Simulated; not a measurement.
# Lattice dynamics of LuN (Fm-3m), part 3 of 3

Wanted: phonon frequencies of LuN (Fm-3m) and what follows from them.

DFT PBEsol, scalar-relativistic, plane waves, PAW; PAW set soft_1.

So far. Step 3 (Relaxing to small forces for the phonons): The forces vanish by symmetry and the pressure is 0.004 GPa, within the tolerances set. The cell now holds 12.99 Å³/atom. Step 4 (Zone-centre response): Before it was imposed, the acoustic sum rule was missed by 6.9e-5 eV/Å². Small misses are needed for a sound result but don't prove that mesh and cutoff are converged. The lowest optical mode is real, 235 cm⁻¹. The relaxed cell has a = 4.702 Å (conventional setting).

## Step 5: Phonons on a q mesh (continued)

Tetrahedra on a 24×24×24 mesh, mean over bins of 5 cm-1. Interpolated from a 4×4×4 q mesh. The phonon density of states by wavenumber; read off at these points:

```csv
wavenumber (cm⁻¹),phonon density of states (1/cm⁻¹/cell)
2,0
18,8.0e-5
32,4.5e-4
52,0.00175
68,0.00404
82,0.00857
98,0.0175
118,0.0382
128,0.0428
132,0.0312
148,0.0195
162,0.00797
178,0.0348
182,0.0230
198,0.0136
212,0.00608
228,2.0e-5
248,2.6e-4
262,5.1e-4
278,7.9e-4
292,0.00116
312,0.00204
328,0.00689
342,0.0079
358,0.00906
378,0.0112
392,0.0136
408,0.0170
422,0.0245
428,0.0337
442,0.0214
458,0.00196
472,0.00348
488,0.00598
508,0.00641
522,0.00763
538,0.00962
548,0.0129
552,0.0129
572,0.00793
588,0.00471
602,1.0e-5
```

The partial phonon density of states has structure finer than the step of the table below, so its rows give means over 20 cm⁻¹, whole bins alone (the curve runs from -10 to 628 cm⁻¹). Peaks (cm⁻¹: height): Lu 122.4: 0.0400, 178.5: 0.0264; N 431.2: 0.0318, 551.5: 0.0127.

Phonopy on the run's constants, 21x21x21 mesh, Gaussian sigma 4.6 cm-1. Interpolated from a 4×4×4 q mesh. The partial phonon density of states by wavenumber; means over each step; values in 1/cm⁻¹/cell:

| wavenumber (cm⁻¹) | Lu | N |
| --- | --- | --- |
| 0 | 1.3e-5 | 0 |
| 20 | 1.6e-4 | 1.2e-5 |
| 40 | 8.3e-4 | 4.4e-5 |
| 60 | 0.00286 | 9.3e-5 |
| 80 | 0.00793 | 1.4e-4 |
| 100 | 0.0220 | 1.6e-4 |
| 120 | 0.0379 | 1.1e-4 |
| 140 | 0.0252 | 9.0e-5 |
| 160 | 0.0131 | 1.2e-4 |
| 180 | 0.0226 | 1.9e-4 |
| 200 | 0.0129 | 8.0e-5 |
| 220 | 0.00340 | 1.6e-5 |
| 240 | 6.2e-5 | 1.5e-4 |
| 260 | 2.7e-5 | 4.8e-4 |
| 280 | 3.9e-5 | 8.8e-4 |
| 300 | 4.6e-5 | 0.00141 |
| 320 | 6.7e-5 | 0.00405 |
| 340 | 7.5e-5 | 0.00759 |
| 360 | 6.1e-5 | 0.00940 |
| 380 | 6.0e-5 | 0.0112 |
| 400 | 4.7e-5 | 0.0154 |
| 420 | 5.1e-5 | 0.0234 |
| 440 | 4.9e-5 | 0.0237 |
| 460 | 2.3e-5 | 0.00389 |
| 480 | 2.5e-5 | 0.00478 |
| 500 | 4.2e-5 | 0.00602 |
| 520 | 5.5e-5 | 0.00723 |
| 540 | 1.1e-4 | 0.0102 |
| 560 | 1.6e-4 | 0.0113 |
| 580 | 9.0e-5 | 0.00638 |
| 600 | 2.5e-5 | 0.00140 |

Second derivatives of the energy by pair, one row for each kind of neighbour of each atom listed. Each entry sums the pair over the periodic images of the supercell that the q mesh stands for, and in a polar crystal it holds the long-range dipole part too. Force constants by pair, by row:

| atom | neighbour | distance (Å) | third of the trace (eV/Å²) | along the pair's line (eV/Å²) |
| --- | --- | --- | --- | --- |
| Lu1 | itself | 0 | 14.1 | – |
| Lu1 | N | 2.351 | -1.022 | -0.4545 |
| Lu1 | Lu | 3.325 | -0.6009 | -3.268 |
| Lu1 | N | 4.072 | -0.0677 | 0.2923 |
| Lu1 | Lu | 4.702 | -0.3675 | -1.239 |
| Lu1 | N | 5.257 | 0.1222 | 0.4927 |
| Lu1 | Lu | 5.758 | -0.0137 | -0.1476 |
| Lu1 | Lu | 6.649 | -0.0745 | -0.3612 |
| Lu1 | N | 7.053 | 0.0275 | 0.0914 |
| N2 | itself | 0 | 10.34 | – |
| N2 | Lu | 2.351 | -1.022 | -0.4545 |
| N2 | N | 3.325 | -0.2132 | -1.329 |
| N2 | Lu | 4.072 | -0.0677 | 0.2923 |
| N2 | N | 4.702 | -0.4754 | -1.306 |
| N2 | Lu | 5.257 | 0.1222 | 0.4927 |
| N2 | N | 5.758 | -0.0053 | -0.1092 |
| N2 | N | 6.649 | -0.1501 | -0.4812 |
| N2 | Lu | 7.053 | 0.0275 | 0.0914 |

Harmonic thermodynamic functions per atom, from the density of states. Interpolated from a 4×4×4 q mesh. Thermodynamic functions, by row:

```csv
T (K),F_vib (meV/atom),S (J/mol-atom/K),C_V (J/mol-atom/K)
0,54.09,0,0
50,53.87,1.676,4.247
100,51.76,6.569,10.08
200,39.94,16,17.2
300,19.21,23.72,20.65
400,-8.7,29.91,22.3
500,-42.41,34.99,23.18
600,-80.95,39.27,23.69
700,-123.6,42.94,24.01
800,-169.8,46.16,24.22
900,-219.2,49.02,24.37
1000,-271.3,51.6,24.47
```

Harmonic mean-square displacement, third of the trace. Interpolated from a 4×4×4 q mesh. Mean square displacements, by row:

```csv
T (K),Lu1 U_eq (Å²),N2 U_eq (Å²)
0,7.50e-4,0.00286
100,0.00115,0.00296
300,0.00287,0.00411
600,0.00562,0.0069
```

Symmetry leaves 8 wavevectors to solve. The lowest mode among them, the acoustic zeros apart, lies at q = (0, 0, 0.25) and is real, 82.2 cm⁻¹.

## Step 6: Isotope substitution

An isotope changes the mass and not the force constants, so no new electronic calculation is needed; the shifts show which modes move this element.

The same force constants with the mass of N changed from 14.007 to 15.000 u (phonopy, no LO-TO term). Both lists are sorted by frequency; levels can cross, so a row need not hold one and the same mode. Modes under 3 cm⁻¹ are left out. Isotope shifts, by row:

```csv
q,rank,natural mass (cm⁻¹),changed mass (cm⁻¹)
0 0 0,4,235.3,228
0 0 0,5,235.3,228
0 0 0,6,235.3,228
0 0 0.25,1,82.17,82.13
0 0 0.25,2,82.17,82.13
0 0 0.25,3,156.9,156.8
0 0 0.25,4,363.7,351.6
0 0 0.25,5,363.7,351.6
0 0 0.25,6,562.1,543.9
0 0 -0.5,1,107,107
0 0 -0.5,2,107,107
0 0 -0.5,3,225.5,225.5
0 0 -0.5,4,429.3,414.9
0 0 -0.5,5,429.3,414.9
0 0 -0.5,6,586.3,566.6
0 0.25 0.25,1,96.9,96.86
0 0.25 0.25,2,96.9,96.86
0 0.25 0.25,3,149.9,149.8
0 0.25 0.25,4,320.8,310.1
0 0.25 0.25,5,320.8,310.1
0 0.25 0.25,6,545.3,527.4
```

A mode of this element alone would shift by -3.37 %. The highest zone-centre frequency without the field goes from 235.3 to 228.0 cm⁻¹ (-3.1 %). The product of the frequency ratios over all optical modes at Γ is 0.910; the product rule, (m/m′)^(3k/2) (M′/M)^(3/2) with k = 1 such atoms and M the mass of the cell, gives 0.909.

## Step 7: What came out

```json
{
  "space group after relaxation (within 0.01 Å)": "Fm-3m",
  "volume per atom": "13.0 Å³",
  "electronic character": "no gap on this mesh",
  "highest optical mode at the zone centre (no LO-TO term)": "235 cm⁻¹",
  "lowest optical zone-centre mode": "235 cm⁻¹",
  "lowest mode on the q mesh (acoustic modes at Γ apart)": "82.2 cm⁻¹",
  "highest frequency on the path or at a solved wavevector": "601 cm⁻¹",
  "zero-point energy per atom": "54.1 meV",
  "heat capacity at 300 K": "20.7 J/(mol atoms K)",
  "vibrational entropy at 300 K": "23.7 J/(mol atoms K)",
  "Debye temperature (second moment)": "620 K",
  "imaginary modes on the 4×4×4 q mesh": "none"
}
```

**Reading.** The structure is a minimum as far as tested: no mode is imaginary at the 8 irreducible wavevectors of the 4×4×4 mesh, and the softest away from the acoustic zeros lies at 82 cm⁻¹. The optical modes at Γ form one degenerate level at 235 cm⁻¹. The highest mode in this list at Γ, 235.3 cm⁻¹, is mostly motion of N (93 % of the kinetic energy). With no gap, or one that is small against the smearing, the frequencies hang on the k mesh and the smearing, most of all near Kohn anomalies. Spin-orbit coupling is left out, which can matter for the heavy elements here. The PAW files were made for PBE and serve the other functionals too. A phonon run warned that its eigensolver left some bands unconverged in a pass. These are harmonic frequencies at zero temperature: anharmonic shifts, linewidths and thermal expansion are left out.

Wall times in the study that this comes from, which may hold more runs than are used here (PBEsol, LuN, 2 atoms, cutoff 420 eV), all on 4 threads of Arm Neoverse V2, shared host:

| run | k-mesh | q-mesh | runs | wall time |
| --- | --- | --- | --- | --- |
| SCF | 6×6×6 | – | 1 | 1.1 s |
| cell relaxation | 16×16×16 | – | 2 | 3.2 to 15 s each |
| DFPT phonons | 16×16×16 | – | 1 | 14 s |
| DFPT phonons | 16×16×16 | 4×4×4 | 3 | 7.2 to 7.3 min each |
| SCF | 16×16×16 | – | 2 | 1.6 to 1.7 s each |

[Logs are printed without paths, hosts, clocks, repeated set-up lines and the standing remarks that a program may print on its own settings, such as how far it seeks lower states.]

[Hosts, paths, dates, database ids (printed as entryN), source tags and the programs' standing remarks are cut or masked in the printed files.]
